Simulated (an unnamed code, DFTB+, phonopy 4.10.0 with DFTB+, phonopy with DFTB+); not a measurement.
# HfBe2 (P6/mmm): cheap methods against DFT phonons, part 3 of 4

Wanted: phonons of HfBe2 (P6/mmm) from tight binding beside DFT, with their cost.

unnamed code; DFT PBEsol, scalar-relativistic, plane waves, PAW (first level; the others are named where they enter).

So far, highest frequency (cm⁻¹): step 5 (reference phonons by linear response, PBEsol) 628; step 7 (force constants by phonopy, DFTB+ GFN1-xTB) 670.

### 8. Side by side: unnamed-code PBEsol and DFTB+ GFN1-xTB

Modes are matched by rank at each shared wavevector, so modes of unlike symmetry can be paired where their order differs.

Numbers from this step:

```yaml
root_mean_square_difference: 89.88 cm⁻¹
largest_difference: 198.2 cm⁻¹
root_mean_square_difference_on_the_path: 93.4 cm⁻¹
largest_difference_on_the_path: 228.1 cm⁻¹
```

The 12 of 33 modes that differ most. Frequencies side by side:

```
q (reciprocal lattice)  mode  unnamed PBEsol (cm⁻¹)  DFTB+ GFN1-xTB (cm⁻¹)
                 0 0 0     6                 389.9                  509.8
                 0 0 0     7                 453.8                  600.9
            0 0 0.3333     3                 144.6                    258
            0 0 0.3333     7                   377                  575.2
              0 -0.5 0     2                 116.6                  203.5
              0 -0.5 0     3                 121.8                  220.4
              0 -0.5 0     5                 415.6                  535.7
              0 -0.5 0     6                 419.7                  574.6
         0 -0.5 0.3333     3                   127                  218.4
         0 -0.5 0.3333     4                 305.9                  451.9
         0 -0.5 0.3333     5                 319.6                  488.4
         0 -0.5 0.3333     6                 414.3                  528.2
```

Lines: unnamed-code PBEsol. Phonon branches along the path, in cm⁻¹:

```csv
point,branch 1,branch 2,branch 3,branch 4,branch 5,branch 6,branch 7,branch 8,branch 9
Γ,0,0,0,368,390,390,454,628,628
halfway,88,90,96,364,400,440,446,610,611
M,102,117,122,368,416,420,533,568,591
halfway,104,113,123,375,412,432,529,555,598
K,108,108,124,393,393,451,534,534,602
halfway,94,99,102,364,409,436,457,603,609
Γ,0,0,0,368,390,390,454,628,628
halfway,95,95,118,330,373,381,381,626,626
A,130,130,168,268,285,373,373,625,625
halfway,100,120,150,272,286,393,446,613,617
L,57,108,134,277,285,414,535,576,608
halfway,63,99,132,279,284,430,532,563,616
H,79,79,131,282,282,449,541,541,621
halfway,94,114,146,274,286,404,460,606,618
A,130,130,168,268,285,373,373,625,625
L,57,108,134,277,285,414,535,576,608
halfway,92,109,124,327,356,415,534,573,600
M,102,117,122,368,416,420,533,568,591
H,79,79,131,282,282,449,541,541,621
halfway,99,99,127,339,339,450,538,538,612
K,108,108,124,393,393,451,534,534,602
```

The same for DFTB+ GFN1-xTB:

```
point  branch 1  branch 2  branch 3  branch 4  branch 5  branch 6  branch 7  branch 8  branch 9
    Γ         0         0         0       375       375       510       601       613       613
    M       136       204       220       422       536       575       604       636       641
    K       179       179       232       498       556       556       594       594       670
    Γ         0         0         0       375       375       510       601       613       613
    A       201       201       287       292       417       417       601       611       611
    L        83       174       216       462       464       536       588       610       614
    H       124       124       208       505       505       513       576       576       638
    A       201       201       287       292       417       417       601       611       611
    L        83       174       216       462       464       536       588       610       614
    M       136       204       220       422       536       575       604       636       641
    H       124       124       208       505       505       513       576       576       638
    K       179       179       232       498       556       556       594       594       670
```

The first set of phonon branches as a text plot (rows in cm⁻¹):

```
    657 |
    629 |***            **************    *********       ***
    601 |   ************             *****    ***  *******   ****
    573 |     ***    *                 ***   *     *******
    545 |      ******                   *****      **************
    517 |     *  ** *                  *     *
    489 |    *       *                *       *
    461 |**        *  *  ***         *     *   *          *******
    433 |  ******** *****   *       *    ** *** *
    405 |************ *****  *     * ****      *** *******      *
    377 |********** *****************            **    * *    **
    349 |                   ***                       ***    *
    321 |                     **                     **     *
    293 |                       **********************    **
    265 |                        *********   *******
    237 |
    210 |
    182 |                        *
    154 |                      ** ****         ****
    126 |     ********        ***********************************
     98 |  **************    **     ******* *****  *******  *****
     70 | **            *   **        *********    ***    **
     42 | *              *  *
     14 |*                **
         Γ     M   K      Γ      A      L  H       L      H     K
```

Differences on the mesh leave out the acoustic modes at Γ and count each listed wavevector once.

The largest difference on the solved modes is 198.2 cm⁻¹, 32 % of the first level's highest frequency, between 377 and 575 cm⁻¹ as paired by rank.

### 9. Relaxing the cell, DFTB+ GFN1-xTB

A level has its own equilibrium cell, which is sought here; levels that aren't relaxed below take the first one's cell. 

File relax.py:

```python
import os
import numpy as np
from ase.io import read, write
from ase.units import Rydberg
from ase.calculators.dftb import Dftb
from ase.constraints import FixSymmetry
from ase.optimize import BFGS
from ase.filters import FrechetCellFilter

def calculator(label):
    return Dftb(label=label, directory=label, kpts={'size': (12, 12, 12), 'gamma': True}, Hamiltonian_='xTB', Hamiltonian_Method='GFN1-xTB', Hamiltonian_SCCTolerance=1e-8, Hamiltonian_MaxSCCIterations=200, Hamiltonian_Filling='Fermi { Temperature [K] = 1160 }', Hamiltonian_Mixer='Broyden { MixingParameter = 0.1 }')

atoms = read('POSCAR')
atoms.set_constraint(FixSymmetry(atoms))
atoms.calc = calculator('relax')
opt = BFGS(FrechetCellFilter(atoms), trajectory='relax.traj')
if not opt.run(fmax=0.002, steps=60):
    raise RuntimeError('relaxation not converged')
print('cell', atoms.cell.cellpar().round(4), 'volume per atom', round(atoms.get_volume() / len(atoms), 4))
atoms.set_constraint()
if not os.environ.get('OMPI_COMM_WORLD_RANK', '0').strip('0'):
    write('POSCAR_relaxed', atoms, format='vasp', direct=True, parallel=False)
```

File POSCAR:

```
Hf Be
 1.0000000000000000
     3.7589677447517751    0.0000000028641471    0.0000000000000000
    -1.8794838748563116    3.2553615575292634    0.0000000000000000
     0.0000000000000000    0.0000000000000000    3.1449743004523705
 Hf  Be 
   1   2
Direct
 -0.0000000000000000  0.0000000000000000  0.0000000000000000
  0.3333333333333333  0.6666666666666666  0.5000000000000000
  0.6666666666666665  0.3333333333333333  0.5000000000000000
```

The run is started by

```console
> OMP_NUM_THREADS=2 python relax.py
```

Log:

```text
[clock times left out]
Step          Energy          fmax
BFGS:    0      -70.315594        1.832401
BFGS:    1      -70.380694        0.967804
BFGS:    2      -70.472333        0.915166
BFGS:    3      -70.994507        0.860570
BFGS:    4      -71.092652        0.608567
BFGS:    5      -71.154931        0.296217
[...]
BFGS:   10      -71.255497        0.036207
BFGS:   11      -71.256621        0.004388
BFGS:   12      -71.256531        0.000334
cell [  4.0891   4.0891   4.1578  90.      90.     120.    ] volume per atom 20.0691
```

Step by step:

```csv
step,energy less that of the first step (eV),volume (Å³)
1,0.0000,38.48
2,-0.0651,39.26
3,-0.1567,40.86
4,-0.6789,49.68
5,-0.7771,60.30
6,-0.8393,56.55
7,-0.8444,55.73
8,-0.8479,55.86
9,-0.9106,58.02
10,-0.9409,60.13
11,-0.9399,60.44
12,-0.9410,60.18
13,-0.9409,60.21
```

```
     cell as run  before  after   change
           a (Å)   3.759  4.089   +8.8 %
           b (Å)   3.759  4.089   +8.8 %
           c (Å)   3.145  4.158  +32.2 %
volume (Å³/atom)   12.83  20.07  +56.4 %
```

Final coordinates:

```xyz
3
Lattice="4.0891 0.0000 0.0000 -2.0446 3.5413 0.0000 0.0000 0.0000 4.1578" Properties=species:S:1:pos:R:3 pbc="T T T"
Hf    0.0000    0.0000    0.0000
Be    0.0000    2.3609    2.0789
Be    2.0446    1.1804    2.0789
```

Worked out from the results:

```
volume per atom : 20.07 Å³
```

Its volume is 56.4 % above that of the first level.

### 10. Forces on displaced supercells, DFTB+ GFN1-xTB (own cell)

File forces.py:

```python
import os
import numpy as np
from ase.io import read, write
from ase.units import Rydberg
from ase.calculators.dftb import Dftb
from glob import glob

def calculator(label):
    return Dftb(label=label, directory=label, kpts={'size': (6, 6, 4), 'gamma': True}, Hamiltonian_='xTB', Hamiltonian_Method='GFN1-xTB', Hamiltonian_SCCTolerance=1e-8, Hamiltonian_MaxSCCIterations=200, Hamiltonian_Filling='Fermi { Temperature [K] = 1160 }', Hamiltonian_Mixer='Broyden { MixingParameter = 0.1 }')

forces = []
for name in sorted(glob('POSCAR-*')):
    atoms = read(name, format='vasp')
    atoms.calc = calculator(name.replace('POSCAR', 'disp'))
    forces.append(atoms.get_forces())
    print(name, 'energy', round(atoms.get_potential_energy(), 6), 'eV  largest force', round(float(abs(forces[-1]).max()), 5), 'eV/A', flush=True)
np.save('forces.npy', np.array(forces))
```

File POSCAR:

```
Hf Be
 1.0000000000000000
     4.0891205891814577    0.0000000000000000    0.0000000000000000
    -2.0445602945907284    3.5412823093691346    0.0000000000000000
     0.0000000000000000    0.0000000000000000    4.1577596000000012
 Hf  Be 
   1   2
Direct
  0.0000000000000000  0.0000000000000000  0.0000000000000000
  0.3333333333333333  0.6666666666666666  0.5000000000000000
  0.6666666666666666  0.3333333333333333  0.5000000000000000
```

File displace.py:

```python
import phonopy
from phonopy.interface.calculator import read_crystal_structure, write_supercells_with_displacements
cell, info = read_crystal_structure('POSCAR', interface_mode='vasp')
ph = phonopy.Phonopy(cell, supercell_matrix=[2, 2, 3], primitive_matrix='P')
ph.generate_displacements(distance=0.02)
write_supercells_with_displacements('vasp', ph.supercell, ph.supercells_with_displacements)
ph.save('phonopy_disp.yaml')
print(len(ph.supercells_with_displacements), 'displaced supercells of', len(ph.supercell), 'atoms')
```

The run is started by

```console
> python displace.py
> OMP_NUM_THREADS=2 python forces.py
```

Log:

```text
POSCAR-001 energy -855.078058 eV  largest force 0.02427 eV/A
POSCAR-002 energy -855.077968 eV  largest force 0.03623 eV/A
```

The largest force components lie between 0.024 and 0.036 eV/Å.

### 11. From forces to phonons, DFTB+ GFN1-xTB (own cell)

File phonons.py:

```python
import numpy as np
import phonopy

ph = phonopy.load('phonopy_disp.yaml', produce_fc=False, is_nac=False)
f = np.load('forces.npy')
ph.forces = f - f.mean(axis=1, keepdims=True)
ph.produce_force_constants()
ph.symmetrize_force_constants()
ph.run_mesh([2, 2, 3], is_gamma_center=True)
m = ph.get_mesh_dict()
for q, w, x in zip(m['qpoints'], m['weights'], m['frequencies']):
    print('q', np.round(q, 4), 'weight', w, 'THz', np.round(x, 3))
ph.run_mesh([15, 15, 15], is_gamma_center=True)
ph.run_thermal_properties(temperatures=[100, 300], cutoff_frequency=0.05)
for t, F, S, C in zip(*ph.thermal_properties.thermal_properties):
    print(f'T {t:.0f} K  F {F:.3f} kJ/mol  S {S:.3f} J/K/mol  Cv {C:.3f} J/K/mol')
```

The run is started by

```console
> python phonons.py
```

Log:

```text
<dir> DeprecationWarning: get_mesh_dict() is deprecated. Use the mesh property to access the Mesh result object; its qpoints, weights, frequencies, eigenvectors, and group_velocities attributes replace the dict keys.
  m = ph.get_mesh_dict()
q [0. 0. 0.] weight 1 THz [0.    0.    0.    3.353 5.654 5.654 8.123 8.685 8.685]
q [-0.5  0.   0. ] weight 3 THz [ 0.474  1.379  1.699  3.049  5.212  7.656 10.107 11.067 11.461]
q [0.     0.     0.3333] weight 2 THz [1.289 1.289 1.753 5.171 5.171 6.539 7.245 8.053 8.053]
q [-0.5     0.      0.3333] weight 6 THz [ 0.988  1.565  1.785  6.148  6.61   8.03   9.538 11.169 11.668]
T 100 K  F 8.718 kJ/mol  S 42.113 J/K/mol  Cv 41.107 J/K/mol
T 300 K  F -6.534 kJ/mol  S 104.097 J/K/mol  Cv 67.843 J/K/mol
```

Worked out from the results:

| Item | Value |
| --- | --- |
| mean frequency | 198.4 cm⁻¹ |
| Debye temperature (second moment) | 432 K |
| logarithmic mean frequency | 148.1 cm⁻¹ |
| highest optical zone-centre mode (no LO-TO term) | 289.7 cm⁻¹ |
| lowest optical zone-centre mode | 111.8 cm⁻¹ |
| lowest mode on the q mesh (acoustic ones at the zone centre apart) | 15.8 cm⁻¹ |
| zero-point energy per atom | 36.9 meV |
| heat capacity at 300 K | 22.62 J/(mol atoms K) |
| vibrational entropy at 300 K | 34.73 J/(mol atoms K) |

No LO-TO term; unit eigenvectors of the mass-weighted matrix. The modes at Γ (shares of kinetic energy by element, %):

| mode | frequency (cm⁻¹) | Hf % | Be % |
| --- | --- | --- | --- |
| 1 | 0.0 | 91 | 9 |
| 2 | 0.0 | 91 | 9 |
| 3 | 0.0 | 91 | 9 |
| 4 | 111.8 | 9 | 91 |
| 5 | 188.6 | 9 | 91 |
| 6 | 188.6 | 9 | 91 |
| 7 | 271.0 | 0 | 100 |
| 8 | 289.7 | 0 | 100 |
| 9 | 289.7 | 0 | 100 |

Displacements in mode 4 (111.8 cm⁻¹), the largest set to 1:
```
Hf1  0.00  0.00 -0.10
Be2  0.00  0.00  1.00
Be3  0.00  0.00  1.00
```

Displacements in mode 9 (289.7 cm⁻¹), the largest set to 1:
```
Hf1  0.00  0.00  0.00
Be2 -0.07 -1.00  0.00
Be3  0.07  1.00  0.00
```

Frequencies (cm⁻¹) at each irreducible wavevector; negative means imaginary. Frequencies by wavevector:

```csv
q (fractions),star,mode 1,mode 2,mode 3,mode 4,mode 5,mode 6,mode 7,mode 8,mode 9
0 0 0,1,0,0,0,111.8,188.6,188.6,271,289.7,289.7
-0.5 0 0,3,15.8,46.01,56.67,101.7,173.8,255.4,337.1,369.1,382.3
0 0 0.3333,2,42.98,42.98,58.46,172.5,172.5,218.1,241.7,268.6,268.6
-0.5 0 0.3333,6,32.97,52.19,59.54,205.1,220.5,267.9,318.1,372.5,389.2
```

Phonopy, no LO-TO term. The phonon branches at the labelled points (cm⁻¹):

```
    point  branch 1  branch 2  branch 3  branch 4  branch 5  branch 6  branch 7  branch 8  branch 9
        Γ         0         0         0       112       189       189       271       290       290
  halfway        33        54        61        92       220       232       281       314       346
        M        16        46        57       102       174       255       337       369       382
  halfway        25        53        59       108       161       285       345       369       371
        K        32        60        60       131       131       327       349       349       370
  halfway        32        55        62        90       220       240       293       326       353
        Γ         0         0         0       112       189       189       271       290       290
  halfway        33        33        50       178       178       207       237       276       276
        A        54        54        66       166       166       197       261       261       272
  halfway        52        54        57       204       223       263       285       289       336
        L        35        54        60       217       248       272       312       372       391
  halfway        32        56        60       221       244       300       328       368       381
        H        29        58        58       232       232       348       352       352       357
  halfway        48        54        58       207       244       260       299       304       346
        A        54        54        66       166       166       197       261       261       272
jump to L        35        54        60       217       248       272       312       372       391
  halfway        30        50        59       189       194       264       325       372       387
        M        16        46        57       102       174       255       337       369       382
jump to H        29        58        58       232       232       348       352       352       357
  halfway        30        59        59       187       187       338       352       352       364
        K        32        60        60       131       131       327       349       349       370
```

The phonon branches as a text plot (rows in cm⁻¹):

```
    383 |     ***                      *****         ******
    367 |    * *********              * *********    ****** *****
    351 |   *    **** *                *    ***            ******
    334 |     ***    * ***           **    ***** *      ***  ****
    318 |  ***     ** ***               ***   *** *  ***
    302 | **         *   **         * **   *
    285 |*  *     *        ****    * *    *    * **
    269 |*       *    * * **** *******  **      *********
    253 | **  ***      * *    * *     *****    ** *  *   **
    236 |  ***          *           *      ****       *    *
    220 | * *           *      *     *  ******** *   *      *
    204 | ** *         * **     ********        ***** **     *
    188 |*    *       *   *****    *               *    *
    171 |      ***             ****                **   ***   *
    155 |         *  *                                         *
    139 |          **        *                           *      *
    122 |          **       *
    106 |***   ****  *    **                              *
     90 |   ***       ****
     73 |
     57 |  ***************     **********************************
     41 | **   **       * *   ***     *****    **    **  **
     24 |****** ******** *** **            ****        **********
      8 |*     *           ***
         Γ     M    K       Γ     A      L   H      A|L   M|H   K
```

The phonon density of states has structure finer than the step of the table below, so its rows give means over 10 cm⁻¹, whole bins alone (the curve runs from -10 to 412 cm⁻¹). Peaks (cm⁻¹: height): Be 144.0: 0.0145, 181.2: 0.0252, 210.4: 0.0494, 231.7: 0.0257, 247.6: 0.0254, 316.6: 0.0323, 367.1: 0.0470; Hf 32.5: 0.0568, 56.4: 0.164.

Phonopy on the run's constants, 17x17x13 mesh, Gaussian sigma 3.0 cm-1. The phonon density of states by wavenumber; means over each step; values in 1/cm⁻¹/cell:

```
wavenumber (cm⁻¹)       Be       Hf
                0   8.4e-6   7.8e-5
               10   3.6e-5   5.9e-4
               20   2.7e-4  0.00916
               30   4.7e-4   0.0445
               40   2.8e-4   0.0364
               50   3.1e-4   0.0866
               60   2.2e-4    0.115
               70   1.3e-5  0.00580
               80   9.3e-5   1.1e-6
               90  0.00266   5.3e-5
              100  0.00438   9.1e-5
              110  0.00969   1.3e-4
              120  0.00488   7.4e-5
              130  0.00103   1.3e-5
              140  0.00694   1.9e-5
              150  0.00864   3.1e-5
              160  0.00298   2.4e-5
              170  0.00610   5.7e-5
              180   0.0201   1.6e-4
              190   0.0185   2.6e-4
              200   0.0273   1.7e-4
              210   0.0445   9.6e-5
              220   0.0252   3.3e-5
              230   0.0231   3.7e-5
              240   0.0207   1.1e-5
              250   0.0239   1.0e-5
              260   0.0231   1.0e-5
              270   0.0192   3.0e-6
              280   0.0183   9.1e-6
              290   0.0206   1.0e-5
              300   0.0228   1.0e-5
              310   0.0270   1.2e-5
              320   0.0308   2.7e-5
              330   0.0306   4.3e-5
              340   0.0288   3.5e-5
              350   0.0241   2.8e-5
              360   0.0342   4.2e-5
              370   0.0415   5.0e-5
              380   0.0209   5.3e-5
              390  0.00565   9.4e-6
              400   1.2e-4        0
```

Harmonic thermodynamic functions per atom, summed over the density of states scaled to three modes an atom; melting is ignored. Thermodynamic functions:

```
T (K)  F_vib (meV/atom)  S (J/mol-atom/K)  C_V (J/mol-atom/K)
    0              36.9                 0                   0
   50             35.53             6.724               8.067
  100             30.09             14.07                13.7
  200              9.02             25.99               20.31
  300            -22.67             34.73               22.62
  400            -62.25             41.39               23.57
  500              -108              46.7               24.05
  600            -158.8             51.11               24.31
  700            -213.7             54.88               24.48
  800            -272.3             58.15               24.58
  900            -334.1             61.05               24.66
 1000            -398.8             63.65               24.71
```

The top of the spectrum, reached at another wavevector, goes from 628 cm⁻¹ in the first level to 391 cm⁻¹, in a cell 56.4 % larger, which alone would push it that way.

[end of part 3 of 4]

[Host names and launcher messages were left out of these logs when they were recorded.]

[Logs are printed without paths, hosts, clocks, repeated set-up lines and the standing remarks that a program may print on its own settings, such as how far it seeks lower states.]

[Hosts, paths, dates, database ids (printed as entryN), source tags and the programs' standing remarks are cut or masked in the printed files.]
